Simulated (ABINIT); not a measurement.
A series of runs on PbI2 (P-3m1).

Symmetry: P-3m1, No. 164, trigonal system. Conventional cell: a = 4.555 Å, b = 4.555 Å, c = 6.977 Å, α = 90.00°, β = 90.00°, γ = 120.00°. Nearest to Pb lie 6 I at 3.21 Å. Nearest to I lie 3 Pb at 3.21 Å. Farther neighbours and most contacts between anions are not listed.

```xyz
3
Lattice="4.5550 0.0000 0.0000 -2.2775 3.9447 0.0000 0.0000 0.0000 6.9770" Properties=species:S:1:pos:R:3 pbc="T T T"
Pb    0.0000    0.0000    0.0000
I     0.0000    2.6298    1.8489
I     2.2775    1.3149    5.1281
```

The cell and positions come from the Crystallography Open Database and are kept as given unless a step says otherwise. Spin-orbit coupling is left out unless a run names it.

Binding of the lowest exciton below the direct gap on several meshes. The term is the screened Coulomb energy of one cell of the mesh. Program: ABINIT 10.8.3.

```tsv
run	mesh cell's Coulomb term (eV)	binding (eV)
12×12×6	0.1409	0.143
9×9×6	0.1707	0.174
6×6×4	0.256	0.250
3×3×2	0.512	0.416
```

Q: Fit the values against the mesh cell's Coulomb term by a straight line and predict the withheld run, 3×3×4 (mesh cell's Coulomb term = 0.4064). How good is the prediction?

Least squares: the means are x = 0.2699 and y = 0.246 eV; Σ(x − x̄)(y − ȳ) = 0.06147 and Σ(x − x̄)² = 0.0853, so the slope is 0.7207.

binding: 0.051 +0.7207 x eV, with an r.m.s. residual of 0.009 eV. It predicts 0.344 eV; the run gave 0.251 eV, a miss of −0.093 eV, 34 % of the range of the series. The form is too simple for this series.

The binding follows the mesh's own term while the mesh is too coarse to resolve the exciton, and levels off only beyond that, so no converged binding can be read from this line.

Limits: not at the basis limit; no spin-orbit coupling; coarse k mesh.

Wall times in the study that this comes from, which may hold more runs than are used here (ABINIT, PBE, PbI2, 3 atoms, cutoff 34 Ha), all on 4 MPI ranks of Arm Neoverse V1, shared host:

| run | k-mesh | bands | empty bands | screening cutoff | wall time |
| --- | --- | --- | --- | --- | --- |
| SCF | 3×3×4 | – | – | – | 51 s |
| states at fixed density | 3×3×2 | 352 | – | – | 6.2 min |
| BSE | 3×3×2 | 37 | 1 | 3 Ha | 4.9 s |
| states at fixed density | 3×3×4 | 48 | – | – | 28 s |
| BSE | 3×3×4 | 37 | 1 | 3 Ha | 6.5 s |
| states at fixed density | 6×6×4 | 48 | – | – | 54 s |
| BSE | 6×6×4 | 37 | 1 | 3 Ha | 14 s |
| states at fixed density | 9×9×6 | 48 | – | – | 2.2 min |
| BSE | 9×9×6 | 37 | 1 | 3 Ha | 59 s |
| states at fixed density | 12×12×6 | 48 | – | – | 3.5 min |
| BSE | 12×12×6 | 37 | 1 | 3 Ha | 2.6 min |

Each time is that of one step. Some steps read the files of earlier runs, which need not all be listed here.

[Paths, hosts, dates, memory and timing lines, banners, echoed tables and standing remarks are left out of the program output.]

[Logs are printed without paths, hosts, clocks, repeated set-up lines and the standing remarks that a program may print on its own settings, such as how far it seeks lower states.]

[Runs of the session that timed out or met a known fault of the program may be left out.]

[Hosts, paths, dates, database ids (printed as entryN), source tags and the programs' standing remarks are cut or masked in the printed files.]

[G0W0 gaps are taken among the corrected bands and points alone; a level outside them can change the order at an edge.]

[Where the unnamed code stands beside ABINIT at settings called matched, ABINIT's density can come from a denser mesh and the files from another edition; pairs whose starting gaps differed by over 0.03 eV were left out, so agreement reads better than it is.]
